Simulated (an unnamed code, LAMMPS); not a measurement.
## Amorphous polythiophene (as short chains C30S7H20) at 400 K (114 atoms): a reference run and its variants

Density of this cell: 1.28 g/cm³. The cell holds 114 atoms: 60 C, 14 S and 40 H. Cell: a = 11.615 Å, b = 11.615 Å, c = 11.615 Å, α = 90.0°, β = 90.0°, γ = 90.0°. 2 polythiophene chains of 7 units with methyl end groups placed at random, at 1.28 g/cm³; overlaps pushed apart, then 20 ps at 800 K with MMFF94 bonds, angles, torsions, charges and radii (Halgren, J. Comput. Chem. 17, 490 (1996)) in harmonic and 12-6 forms. Snapshot after 30 ps at 400 K and fixed volume.

Geometry: as in the input.

Reference run: Kohn-Sham DFT, PBE+D4, PAW (set soft_2), plane waves (unnamed code), cutoff 420 eV, Γ point, fermi-dirac smearing of 0.05 eV.

| Property | Result |
| --- | --- |
| r.m.s. force component | 1.157 eV/Å |
| pressure | 3.723 GPa |
| gap (highest filled to lowest empty level) | 1.397 eV |
| SCF cycles | 10 |
| time | 36 s on 4 threads of Arm Neoverse N1, shared host |

Q: Estimate how much each variant changes the results, and its time and memory.
- support functions medium
- support functions high
- functional PBEsol+D4
- own harder PAW set (820 eV)
- functional revPBE+D4
- k-mesh 2×2×2

Each row is set against the plane-wave reference (Kohn-Sham DFT, PBE+D4, PAW (set soft_2), plane waves; r.m.s. force component 1.16 eV/Å). Energies are set beside the reference only for runs with its functional, potentials and electron count. Times are for 4 threads of Arm Neoverse N1, shared host. The reference's time includes ELF and grids, which some other runs skip.

| run | Δ force, r.m.s. (meV/Å) | share of r.m.s. force (%) | Δ energy (meV/atom) | Δ pressure (GPa) | Δ gap (eV) | cycles | time | host memory (GiB) |
| --- | --- | --- | --- | --- | --- | --- | --- | --- |
| reference | - | - | - | - | - | 10 | 36 s | 1.6 |
| support functions medium | 4.13 | 0.357 | -3.12 | -0.0182 | -1.0e-4 | 13 | 2.7 min | 2.2 |
| support functions high | 4.17 | 0.36 | -3.11 | -0.0192 | 0 | 17 | 8.7 min | 5.2 |
| functional PBEsol+D4 | 118 | 10.2 | - | -0.663 | -0.0049 | 10 | 36 s | 1.6 |
| own harder PAW set (820 eV) | 5.80 | 0.502 | - | -0.0228 | -7.0e-4 | 13 | 1.8 min | 4.4 |
| functional revPBE+D4 | 75.1 | 6.49 | - | 0.299 | 0.0166 | 10 | 33 s | 1.6 |
| k-mesh 2×2×2 | 7.54 | 0.651 | 0.0399 | 0.0019 | -0.0562 | 10 | 4.7 min | 6.1 |

Among the changes of functional, dispersion, potentials or spin set against this reference, functional PBEsol+D4 moves the forces most, by 118 meV/Å r.m.s. (10 %). Among numerical settings the force difference runs from 4.1 meV/Å (support functions medium) to 7.5 meV/Å (k-mesh 2×2×2). At 114 atoms the fastest of the runs at a preset level, support functions medium, takes roughly 4.5 times the time of plane waves (whose run also made extra analyses, so the like-for-like ratio is larger), in 13 SCF cycles against 10. Differences between support functions and plane waves include what basis error the plane-wave run still has. 

[Hosts, paths, dates, database ids (printed as entryN), source tags and the programs' standing remarks are cut or masked in the printed files.]

[The MMFF94 radii named for the starting cell were scaled by 0.96; in molecules described by MMFF94, hydrogen bound to N, O or S took a small fixed 12-6 site in their place.]
